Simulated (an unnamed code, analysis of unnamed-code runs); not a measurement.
## Al_Zn (0) in a 56-atom cell of Al2ZnS4 (Fd-3m)

Aim: the structure, spin and electronic states of Al_Zn in Al2ZnS4 (Fd-3m) with charge 0. The model is a cell of 56 host atoms with 1 Zn taken out and 1 Al put in.

Program: the unnamed code. Level of theory: plane-wave PAW DFT, PBEsol; relaxation and single points of a defect supercell. Results are calculated unless marked as measured.

## (1) The starting structure

The cell holds 56 atoms: 17 Al, 7 Zn and 32 S. Cell: a = 9.974 Å, b = 9.974 Å, c = 9.974 Å, α = 90.0°, β = 90.0°, γ = 90.0°. It derives from Al2ZnS4 (space group Fd-3m). Nearest the centre at fractional (0.750, 0.750, 0.250): Al20 at 0.00 Å, S56 at 2.32 Å, S52 at 2.32 Å, S28 at 2.32 Å, S36 at 2.32 Å, Al15 at 4.13 Å, Al2 at 4.13 Å, Al3 at 4.13 Å.

The host's dielectric constants go in as inputs: 6.54 for the electrons alone, 11.03 with the ions, from a response run on this crystal (DFPT, PBEsol) at that run's own cell.

The cell's shortest repeat is 10.0 Å.

Spin is on, and the cell's moment is fixed at 1 μB.

## (2) Geometry, PBEsol

Each atom starts 0.05 Å or so off its site in a random direction: a symmetric start keeps its symmetry, and would miss off-centre moves and Jahn–Teller distortions. Forces are taken at the zone centre alone. The electron count is odd, so at least one spin is unpaired; this run locks the moment at 1 μB.

Input file q0_M1.relax_smeared/input.yaml:

```yaml
crystal:
  lattice:
    - [9.97351626, 0.0, 0.0]
    - [0.0, 9.97351626, 0.0]
    - [0.0, 0.0, 9.97351626]
  atoms:
    - { symbol: Al, position: [0.375, 0.375, 0.625] }
    - { symbol: Al, position: [0.375, 0.875, 0.125] }
    - { symbol: Al, position: [0.875, 0.375, 0.125] }
    - { symbol: Al, position: [0.875, 0.875, 0.625] }
    - { symbol: Al, position: [0.375, 0.125, 0.875] }
    - { symbol: Al, position: [0.375, 0.625, 0.375] }
    - { symbol: Al, position: [0.875, 0.125, 0.375] }
    - { symbol: Al, position: [0.875, 0.625, 0.875] }
    - { symbol: Al, position: [0.125, 0.125, 0.625] }
    - { symbol: Al, position: [0.125, 0.625, 0.125] }
    - { symbol: Al, position: [0.625, 0.125, 0.125] }
    - { symbol: Al, position: [0.625, 0.625, 0.625] }
    - { symbol: Al, position: [0.125, 0.375, 0.875] }
    - { symbol: Al, position: [0.125, 0.875, 0.375] }
    - { symbol: Al, position: [0.625, 0.375, 0.375] }
    - { symbol: Al, position: [0.625, 0.875, 0.875] }
    - { symbol: Zn, position: [0.25, 0.25, 0.25] }
    - { symbol: Zn, position: [0.25, 0.75, 0.75] }
    - { symbol: Zn, position: [0.75, 0.25, 0.75] }
    - { symbol: Al, position: [0.75, 0.75, 0.25] }
    - { symbol: Zn, position: [0.0, 0.0, 0.0] }
    - { symbol: Zn, position: [0.0, 0.5, 0.5] }
    - { symbol: Zn, position: [0.5, 0.0, 0.5] }
    - { symbol: Zn, position: [0.5, 0.5, 0.0] }
    - { symbol: S, position: [0.38407402, 0.11592598, 0.11592598] }
    - { symbol: S, position: [0.38407402, 0.61592598, 0.61592598] }
    - { symbol: S, position: [0.88407402, 0.11592598, 0.61592598] }
    - { symbol: S, position: [0.88407402, 0.61592598, 0.11592598] }
    - { symbol: S, position: [0.36592598, 0.36592598, 0.86592598] }
    - { symbol: S, position: [0.36592598, 0.86592598, 0.36592598] }
    - { symbol: S, position: [0.86592598, 0.36592598, 0.36592598] }
    - { symbol: S, position: [0.86592598, 0.86592598, 0.86592598] }
    - { symbol: S, position: [0.38407402, 0.38407402, 0.38407402] }
    - { symbol: S, position: [0.38407402, 0.88407402, 0.88407402] }
    - { symbol: S, position: [0.88407402, 0.38407402, 0.88407402] }
    - { symbol: S, position: [0.88407402, 0.88407402, 0.38407402] }
    - { symbol: S, position: [0.36592598, 0.13407402, 0.63407402] }
    - { symbol: S, position: [0.36592598, 0.63407402, 0.13407402] }
    - { symbol: S, position: [0.86592598, 0.13407402, 0.13407402] }
    - { symbol: S, position: [0.86592598, 0.63407402, 0.63407402] }
    - { symbol: S, position: [0.13407402, 0.36592598, 0.63407402] }
    - { symbol: S, position: [0.13407402, 0.86592598, 0.13407402] }
    - { symbol: S, position: [0.63407402, 0.36592598, 0.13407402] }
    - { symbol: S, position: [0.63407402, 0.86592598, 0.63407402] }
    - { symbol: S, position: [0.13407402, 0.13407402, 0.86592598] }
    - { symbol: S, position: [0.13407402, 0.63407402, 0.36592598] }
    - { symbol: S, position: [0.63407402, 0.13407402, 0.36592598] }
    - { symbol: S, position: [0.63407402, 0.63407402, 0.86592598] }
    - { symbol: S, position: [0.11592598, 0.38407402, 0.11592598] }
    - { symbol: S, position: [0.11592598, 0.88407402, 0.61592598] }
    - { symbol: S, position: [0.61592598, 0.38407402, 0.61592598] }
    - { symbol: S, position: [0.61592598, 0.88407402, 0.11592598] }
    - { symbol: S, position: [0.11592598, 0.11592598, 0.38407402] }
    - { symbol: S, position: [0.11592598, 0.61592598, 0.88407402] }
    - { symbol: S, position: [0.61592598, 0.11592598, 0.88407402] }
    - { symbol: S, position: [0.61592598, 0.61592598, 0.38407402] }
  host:
    repeats: [1, 1, 1]
    atoms:
      - { symbol: Al, position: [0.375, 0.375, 0.625] }
      - { symbol: Al, position: [0.375, 0.875, 0.125] }
      # ... 54 more atoms of the perfect host
basis:
  ecutwfc: 420
  xc_grid: 2
hamiltonian:
  xc: pbesol
  pseudopotentials: { kind: paw, paw: { folder: soft_1 }, xc_functional: pbe }
kpoints:
  mp_grid: { grid: [1, 1, 1] }
magnetization:
  spin_polarized: true
  initial_magnetization: 1
  spin_locking: { lock_magnetization: hard }
scf:
  occupations: { method: fermi_dirac, width: 0.01 }
  max_iter: 80
output:
  forces: true
  charged_corrections:
    epsilon: 6.54
    static_epsilon: 11.03
    defect_position: [0.75, 0.75, 0.25]
relax:
  f_tol: 0.01
  max_steps: 80
  random_displacement: { amplitude: 0.05, seed: 1267 }
checkpoint:
  write: "../q0_M1.relax_smeared.run"
  compress: false
  write_wavefunctions: true
  write_every: 100000
```

Started as:

```sh
$ dft run input.yaml --threads 4 --pin off --max-ram 7536MiB --backend cpu --events-out ev --progress --plain --runs-dir out
```

Numbers of over 12 decimals in the logs are rounded to 6 here.

Log:

```text
[... repeated set-up lines and file paths are left out, and long positions are rounded to six places ...]
Engine: dft, aarch64-unknown-linux-gnu
Pseudopotentials: kind: paw
Pseudopotential: Al, paw, valence charge 3, recommended cutoff 420 eV (normal), soft_1/Al.paw
Pseudopotential: Zn, paw, valence charge 12, recommended cutoff 420 eV (normal), soft_1/Zn.paw
Pseudopotential: S, paw, valence charge 6, recommended cutoff 420 eV (normal), soft_1/S.paw
Functional definition: PBEsol
  exchange = pbesol_x
  correlation = pbesol_c
Crystal: 56 atoms, lattice volume = 992.076 Å³
Basis set: ecut = 420 eV, 19381 PW (Γ), exchange–correlation on 144×144×144 points (8 copies of the dense FFT grid, shifted against one another)
Bands: 220, of which v1, the nominal top of the filled ones, is band 164 counted from 1 (163 counted from 0)
Symmetry: 1 space group operations
k-points: 1
Non-local potential: Al, projectors of the file, l = 0: 2, l = 1: 2, l = 2: 1
Non-local potential: Zn, projectors of the file, l = 0: 2, l = 1: 2, l = 2: 3, l = 3: 1
Non-local potential: S, projectors of the file, l = 0: 2, l = 1: 2, l = 2: 1
PAW form: soft (Blöchl's): semilocal exchange-correlation on the pseudo side does not see the compensation charge
PAW frozen core: Al, regenerated for the run's functional, and the local potential with it (the file was generated under x = pbe(κ = 0.804, μ = 0.219515), c = pbe(β = 0.066725))
PAW frozen core: Zn, regenerated for the run's functional, and the local potential with it (the file was generated under x = pbe(κ = 0.804, μ = 0.219515), c = pbe(β = 0.066725))
PAW frozen core: S, regenerated for the run's functional, and the local potential with it (the file was generated under x = pbe(κ = 0.804, μ = 0.219515), c = pbe(β = 0.066725))
PAW one-centre angular grid: Al, 110 points (default); XC on 64 Gauss nodes
PAW one-centre angular grid: Zn, 590 points (default); XC on 64 Gauss nodes
PAW one-centre angular grid: S, 110 points (default); XC on 64 Gauss nodes
Initial density: superposition of atomic densities (chi_scale 0.1, normalization cell, long waves kept (reshape's long-wave potential 0.17 eV rms))
Starting moments: Σ|m| = 1 μB on 56 of 56 sites
Initial wavefunctions: pseudopotential atomic-orbital guess
Functional: x = pbesol(κ = 0.804, μ = 0.123457), c = pbesol(β = 0.046)
SCF iter   1: F=—  HF=-60263.156659 eV  |F-HF|=—  |Δ(HF+E_count)|=         —  Δρ=2.55e-2 (↑2.44e-2 ↓2.55e-2)  dr2=2.10e1  dr2_m=7.12e-3  M=1.000 μB ∫|m|=1.001 μB  β_m=0.30  ethr=3.10e-3  ⟨swp⟩=11.0  Hψ=2822  notcnv=0  defer=30
preconditioner: auto → Resta (q_TF=auto, 2.268 Å⁻¹)  ε∞=4.7  [insulator: Δε(μ)=0.065 eV  Ē_g=11.100 eV  σ=0.010 eV  W_gap=0.93  n_scr=178 (ndim 8)  ℏωp=21.3 eV  f_vac=0.000  D(μ)=7.21/eV (n_scr^D=26)  ε∞_Penn≈4.7]
spin=Collinear: Resta preconditioning applied to the charge; magnetization (m = ρ↑ − ρ↓) channel mixes plain (no charge-response kernel on spin).
SCF iter   2: F=—  HF=-60259.272594 eV  |F-HF|=—  |Δ(HF+E_count)|=    3.88e0  Δρ=1.51e-2 (↑1.44e-2 ↓1.51e-2)  dr2=8.18e0  dr2_m=3.64e-3  M=1.000 μB ∫|m|=1.002 μB  β_m=0.49  ethr=3.10e-3  ⟨swp⟩=2.0  Hψ=781  notcnv=0  defer=100
SCF iter   3: F=—  HF=-60257.031681 eV  |F-HF|=—  |Δ(HF+E_count)|=    2.24e0  Δρ=5.60e-3 (↑5.42e-3 ↓5.60e-3)  dr2=1.06e0  dr2_m=1.21e-3  M=1.000 μB ∫|m|=1.046 μB  β_m=0.53  ethr=2.50e-3  ⟨swp⟩=3.0  Hψ=730  notcnv=0  defer=101
SCF iter   4: F=—  HF=-60256.839981 eV  |F-HF|=—  |Δ(HF+E_count)|=   1.92e-1  Δρ=2.41e-3 (↑2.40e-3 ↓2.41e-3)  dr2=1.74e-1  dr2_m=2.50e-4  M=1.000 μB ∫|m|=1.092 μB  β_m=0.76  ethr=3.24e-4  ⟨swp⟩=3.0  Hψ=701  notcnv=0  defer=101
SCF iter   5: F=—  HF=-60256.836639 eV  |F-HF|=—  |Δ(HF+E_count)|=   3.34e-3  Δρ=6.31e-4 (↑6.31e-4 ↓6.29e-4)  dr2=1.37e-2  dr2_m=1.12e-4  M=1.000 μB ∫|m|=1.095 μB  β_m=0.74  ethr=5.32e-5  ⟨swp⟩=3.0  Hψ=701  notcnv=0  defer=101
SCF iter   6: F=—  HF=-60256.837291 eV  |F-HF|=—  |Δ(HF+E_count)|=   6.52e-4  Δρ=3.06e-4 (↑3.06e-4 ↓2.96e-4)  dr2=3.29e-3  dr2_m=2.25e-5  M=1.000 μB ∫|m|=1.098 μB  β_m=0.87  ethr=4.19e-6  ⟨swp⟩=2.0  Hψ=614  notcnv=0  defer=101
SCF iter   7: F=—  HF=-60256.839221 eV  |F-HF|=—  |Δ(HF+E_count)|=   1.93e-3  Δρ=3.56e-4 (↑3.55e-4 ↓3.56e-4)  dr2=2.69e-3  dr2_m=2.67e-6  M=1.000 μB ∫|m|=1.101 μB  β_m=0.67  ethr=1.01e-6  ⟨swp⟩=2.0  Hψ=614  notcnv=0  defer=101
SCF iter   8: F=—  HF=-60256.838056 eV  |F-HF|=—  |Δ(HF+E_count)|=   1.17e-3  Δρ=5.31e-5 (↑5.31e-5 ↓4.78e-5)  dr2=7.74e-5  dr2_m=2.60e-6  M=1.000 μB ∫|m|=1.101 μB  β_m=0.82  ethr=8.22e-7  ⟨swp⟩=2.0  Hψ=611  notcnv=0  defer=101
SCF iter   9: F=—  HF=-60256.838741 eV  |F-HF|=—  |Δ(HF+E_count)|=   6.85e-4  Δρ=2.39e-5 (↑2.39e-5 ↓2.30e-5)  dr2=1.19e-5  dr2_m=8.07e-8  M=1.000 μB ∫|m|=1.101 μB  β_m=0.91  ethr=2.37e-8  ⟨swp⟩=2.0  Hψ=651  notcnv=0  defer=101
SCF iter  10: F=-60256.838746 eV  HF=-60256.838746 eV  |F-HF|=4.24e-7  |Δ(HF+E_count)|=   5.09e-6  Δρ=4.90e-6 (↑4.90e-6 ↓4.86e-6)  dr2=7.12e-7  dr2_m=6.35e-9  M=1.000 μB ∫|m|=1.100 μB  ethr=7.65e-10  ⟨swp⟩=5.0  Hψ=1388  notcnv=0
SCF 1 converged in 10 iterations: F = -60256.838746 eV  dr2 = 7.12e-7
  greatest PAW one-centre occupation: 0.985 electrons in one spin orbital (limit 2), on the Zn atom at site 22 (counted from 0), in its partial waves of l = 2
relax step   1: F+E_penalty+E_count = -60256.83874603 eV  Δ(F+E_penalty+E_count) = +0.000e0 eV  max|allowed force component| = 9.043e-1 eV/Å  Δτ_max = 0.0000 Å  (10 SCF iters, dr2 threshold 2.50e-6 eV, accepted)
[... the SCF cycles and remarks between the steps are left out from here to the last step ...]
relax step   2: F+E_penalty+E_count = -60257.45970471 eV  Δ(F+E_penalty+E_count) = -6.210e-1 eV  max|allowed force component| = 3.676e-1 eV/Å  Δτ_max = 0.0808 Å  (7 SCF iters, dr2 threshold 5.11e-5 eV, accepted)
relax step   3: F+E_penalty+E_count = -60257.62651634 eV  Δ(F+E_penalty+E_count) = -1.668e-1 eV  max|allowed force component| = 3.821e-1 eV/Å  Δτ_max = 0.1144 Å  (7 SCF iters, dr2 threshold 8.44e-6 eV, accepted)
relax step   4: F+E_penalty+E_count = -60257.64409374 eV  Δ(F+E_penalty+E_count) = -1.758e-2 eV  max|allowed force component| = 1.770e-1 eV/Å  Δτ_max = 0.0450 Å  (6 SCF iters, dr2 threshold 2.41e-5 eV, accepted)
relax step   5: F+E_penalty+E_count = -60257.65657076 eV  Δ(F+E_penalty+E_count) = -1.248e-2 eV  max|allowed force component| = 4.247e-2 eV/Å  Δτ_max = 0.0333 Å  (6 SCF iters, dr2 threshold 6.72e-6 eV, accepted)
relax step   6: F+E_penalty+E_count = -60257.63911083 eV  Δ(F+E_penalty+E_count) = +1.746e-2 eV  max|allowed force component| = 2.117e-1 eV/Å  Δτ_max = 0.0517 Å  (10 SCF iters, dr2 threshold 1.13e-7 eV, rejected (line search))
relax step   7: F+E_penalty+E_count = -60257.65409314 eV  Δ(F+E_penalty+E_count) = +2.478e-3 eV  max|allowed force component| = 7.723e-2 eV/Å  Δτ_max = 0.0258 Å  (10 SCF iters, rejected (line search))
relax step   8: F+E_penalty+E_count = -60257.65770949 eV  Δ(F+E_penalty+E_count) = -1.139e-3 eV  max|allowed force component| = 2.408e-2 eV/Å  Δτ_max = 0.0129 Å  (7 SCF iters, accepted)
relax step   9: F+E_penalty+E_count = -60257.65821649 eV  Δ(F+E_penalty+E_count) = -5.070e-4 eV  max|allowed force component| = 1.629e-2 eV/Å  Δτ_max = 0.0087 Å  (7 SCF iters, accepted)
SCF iter   1: F=—  HF=-60257.657942 eV  |F-HF|=—  |Δ(HF+E_count)|=         —  Δρ=1.04e-4 (↑9.76e-5 ↓1.04e-4)  dr2=2.40e-4  dr2_m=4.38e-7  M=1.000 μB ∫|m|=1.111 μB  β_m=0.30  ethr=6.29e-7  ⟨swp⟩=6.0  Hψ=1380  notcnv=0  defer=100
SCF iter   2: F=—  HF=-60257.657904 eV  |F-HF|=—  |Δ(HF+E_count)|=   3.84e-5  Δρ=7.53e-5 (↑7.06e-5 ↓7.53e-5)  dr2=1.20e-4  dr2_m=2.39e-7  M=1.000 μB ∫|m|=1.111 μB  β_m=0.65  ethr=7.33e-8  ⟨swp⟩=2.0  Hψ=684  notcnv=0  defer=100
SCF iter   3: F=—  HF=-60257.657867 eV  |F-HF|=—  |Δ(HF+E_count)|=   3.70e-5  Δρ=7.44e-6 (↑7.44e-6 ↓7.29e-6)  dr2=3.14e-6  dr2_m=7.26e-9  M=1.000 μB ∫|m|=1.111 μB  β_m=0.82  ethr=3.68e-8  ⟨swp⟩=2.0  Hψ=602  notcnv=0  defer=100
SCF iter   4: F=—  HF=-60257.658474 eV  |F-HF|=—  |Δ(HF+E_count)|=   6.07e-4  Δρ=5.89e-6 (↑5.86e-6 ↓5.89e-6)  dr2=9.37e-7  dr2_m=8.09e-10  M=1.000 μB ∫|m|=1.111 μB  β_m=0.71  ethr=9.60e-10  ⟨swp⟩=2.0  Hψ=666  notcnv=0  defer=100
SCF iter   5: F=—  HF=-60257.658474 eV  |F-HF|=—  |Δ(HF+E_count)|=   2.88e-7  Δρ=2.44e-6 (↑2.44e-6 ↓2.43e-6)  dr2=1.88e-7  dr2_m=1.91e-10  M=1.000 μB ∫|m|=1.111 μB  β_m=0.60  ethr=2.87e-10  ⟨swp⟩=2.0  Hψ=602  notcnv=0  defer=100
SCF iter   6: F=-60257.658474 eV  HF=-60257.658474 eV  |F-HF|=1.19e-9  |Δ(HF+E_count)|=   6.64e-8  Δρ=5.22e-7 (↑5.22e-7 ↓5.14e-7)  dr2=1.30e-8  dr2_m=9.87e-11  M=1.000 μB ∫|m|=1.111 μB  ethr=3.06e-11  ⟨swp⟩=4.0  Hψ=1364  notcnv=0
SCF 10 converged in 6 iterations: F = -60257.658474 eV  dr2 = 1.30e-8
relax step  10: F+E_penalty+E_count = -60257.65847367 eV  Δ(F+E_penalty+E_count) = -2.572e-4 eV  max|allowed force component| = 6.962e-3 eV/Å  Δτ_max = 0.0047 Å  (6 SCF iters, accepted)
NSCF: frozen V_eff on 1 k-points
the band table was solved once a step of the walk had ended and its energy, with any forces and stress, was formed, with the checks that follow a solve (2186 applications of the Hamiltonian). They found nothing against the state; [...]
SCF converged after 6 iterations
Stability checked in part: among states of this total moment the steps that led to this state did not find it unstable. No probe was made; neither looks for a lower state of another moment (fixed_total_moment; see scf.lower_state_search)
Magnetization: 1.0000 μB (164.0000 up, 163.0000 down)
Absolute magnetization: 1.1126 μB (∫|ρ↑−ρ↓|, with the PAW one-centre terms)
Spin contamination: 0.0008 ħ² per cell (⟨S²⟩ above its minimum at these occupations)
Per-site moments (μB) at R_I (Å): [(0.038286, 0.993859), (0.043574, 0.985700), (0.043574, 0.985794), [... 53 left out ...]
Free energy (F): -60257.658474 eV
Harris-Foulkes:  -60257.658474 eV  (|F-HF|=1.19e-9)
Internal energy: -60257.657605 eV  (E = F + TS)
E sigma→0 (E₀):  -60257.658039 eV
Entropy (-TS):   -0.000869 eV (-0.016 meV/atom)
Fermi energy:    8.399011 (↑ 8.400058, ↓ 7.314793) eV
--- Per-component energies (eV) ---
  E_band       = 300.112275
  E_kinetic    = 4882.301017
  E_local      = -20171.296931  (includes V_loc(G=0)·N_el)
  E_nonlocal   = 7007.476508
  E_hartree    = 7716.475779
  E_xc         = -4032.296052
  E_vxc        = -3549.266945  (∫ρ·V_xc dr)
  E_paw        = -39733.331082  (= ΣΔE_a)
  E_vpaw       = -3302.052271  (= ΣTr[D̂ρ^β])
  E_aug_tail   = -0.001664  (compensation charges beyond the density's cutoff)
  E_ewald      = -15934.874415
  E_core_change = 7.889235  (= ΣΔE_core)
  E_smearing   = -0.000869  (= −TS)
  E_closure    = 0.000000  (closes the sum)
  Σ components = -60257.658474   (vs F -60257.658474, Δ=0.00e0)
--- Forces (eV/Å), atoms counted from 1 ---
  atom   1  Al     0.00069261    -0.00147323     0.00091942
  atom   2  Al     0.00001935     0.00048709    -0.00099051
  atom   3  Al    -0.00003661    -0.00010487    -0.00038273
  [... 4 atoms left out ...]
  atom   8  Al     0.00027405    -0.00031645     0.00060454
  [... 6 atoms left out ...]
  atom  15  Al    -0.00057114     0.00017669    -0.00065339
  atom  16  Al     0.00104110     0.00050302     0.00028389
  [... 3 atoms left out ...]
  atom  20  Al     0.00057680    -0.00696225     0.00233820
  [... 7 atoms left out ...]
  atom  28  S     -0.00048477    -0.00031487     0.00192144
  [... 7 atoms left out ...]
  atom  36  S      0.00150402     0.00009243     0.00096070
  [... 15 atoms left out ...]
  atom  52  S      0.00107428    -0.00015194    -0.00134028
  [... 3 atoms left out ...]
  atom  56  S     -0.00225586     0.00144914     0.00044746
  max |Σ_I F_I| component: 2.12e-5 eV/Å
--- Band table (eV) ---
  k-point 0 ↑: bands = ["-7.7285", "-6.9180", "-6.9176", "-6.9087", [... 212 left out ...] "13.4152", "13.4155", "13.5272", "13.5568"]
  k-point 0 ↓: bands = ["-7.7157", "-6.9074", "-6.9072", "-6.8975", [... 212 left out ...] "13.4378", "13.4499", "13.5694", "13.5844"]
--- Relaxed structure (10 steps of the walk, 8 accepted, 0 SCFs on fresh bases) ---
  F+E_penalty+E_count = -60257.65847367 eV   max|allowed force component| = 6.962e-3 eV/Å
  atoms:
    - { symbol: Al, position: [0.375913, 0.374932, 0.624347] }
    - { symbol: Al, position: [0.372301, 0.874382, 0.124941] }
    - { symbol: Al, position: [0.875375, 0.371345, 0.124913] }
    [... 4 atoms left out ...]
    - { symbol: Al, position: [0.875352, 0.624606, 0.872128] }
    [... 6 atoms left out ...]
    - { symbol: Al, position: [0.626320, 0.372408, 0.374014] }
    - { symbol: Al, position: [0.625563, 0.874353, 0.872102] }
    [... 3 atoms left out ...]
    - { symbol: Al, position: [0.753824, 0.752946, 0.246405] }
    [... 7 atoms left out ...]
    - { symbol: S, position: [0.882444, 0.617270, 0.117844] }
    [... 7 atoms left out ...]
    - { symbol: S, position: [0.882424, 0.881458, 0.382064] }
    [... 15 atoms left out ...]
    - { symbol: S, position: [0.618171, 0.881485, 0.117864] }
    [... 3 atoms left out ...]
    - { symbol: S, position: [0.620628, 0.619583, 0.379711] }
```

It took 88 s on 4 threads of Arm Neoverse V2, shared host; peak memory 1.6 GiB.

Step by step:

```
step  energy less that of the first step (eV)  largest force component (eV/Å)
   1                                   0.0000                          0.9043
   2                                  -0.6210                          0.3676
   3                                  -0.7878                          0.3821
   4                                  -0.8053                          0.1770
   5                                  -0.8178                          0.0425
   6                                  -0.8004                          0.2117
   7                                  -0.8153                          0.0772
   8                                  -0.8190                          0.0241
   9                                  -0.8195                          0.0163
  10                                  -0.8197                          0.0070
```

Relaxation steps 6, 7 were tried and not accepted.

The atoms that moved most (Å, from the sites as typed, ahead of the random displacement, the mean shift of all atoms taken out):

```
atom      dx      dy      dz  length
 S56   0.040   0.040  -0.040   0.069
Al20   0.031   0.033  -0.032   0.056
Zn24  -0.030  -0.029   0.015   0.044
Zn19   0.022   0.027  -0.027   0.044
Zn22  -0.014  -0.029   0.029   0.044
Zn17   0.027   0.027  -0.022   0.044
Zn18   0.027   0.022  -0.027   0.044
Zn23  -0.029  -0.014   0.029   0.043
```

The largest force component ends at 0.0070 eV/Å, within the tolerance of 0.01 eV/Å. The energy fell by 0.82 eV, counted from the randomly displaced start.

Neighbours of Al20 at the end:

```
atom  distance (Å)
 S52         2.262
 S36         2.262
 S28         2.263
 S56         2.303
 S39         4.098
 S32         4.098
 S42         4.099
Al11         4.128
Al16         4.128
 Al7         4.128
 Al8         4.128
Al14         4.128
Al10         4.129
 S47         4.144
 S48         4.144
 S46         4.146
```

(Continued in part 2 of 2.)

[Logs are printed without paths, hosts, clocks, repeated set-up lines and the standing remarks that a program may print on its own settings, such as how far it seeks lower states.]

[Hosts, paths, dates, database ids (printed as entryN), source tags and the programs' standing remarks are cut or masked in the printed files.]

[A defect's name tells the site on which it was built; relaxed atoms can leave that site.]

[For some hosts the program warned that the k-mesh of the response run may be too coarse for force constants and the static dielectric constant; such warnings are not shown here.]
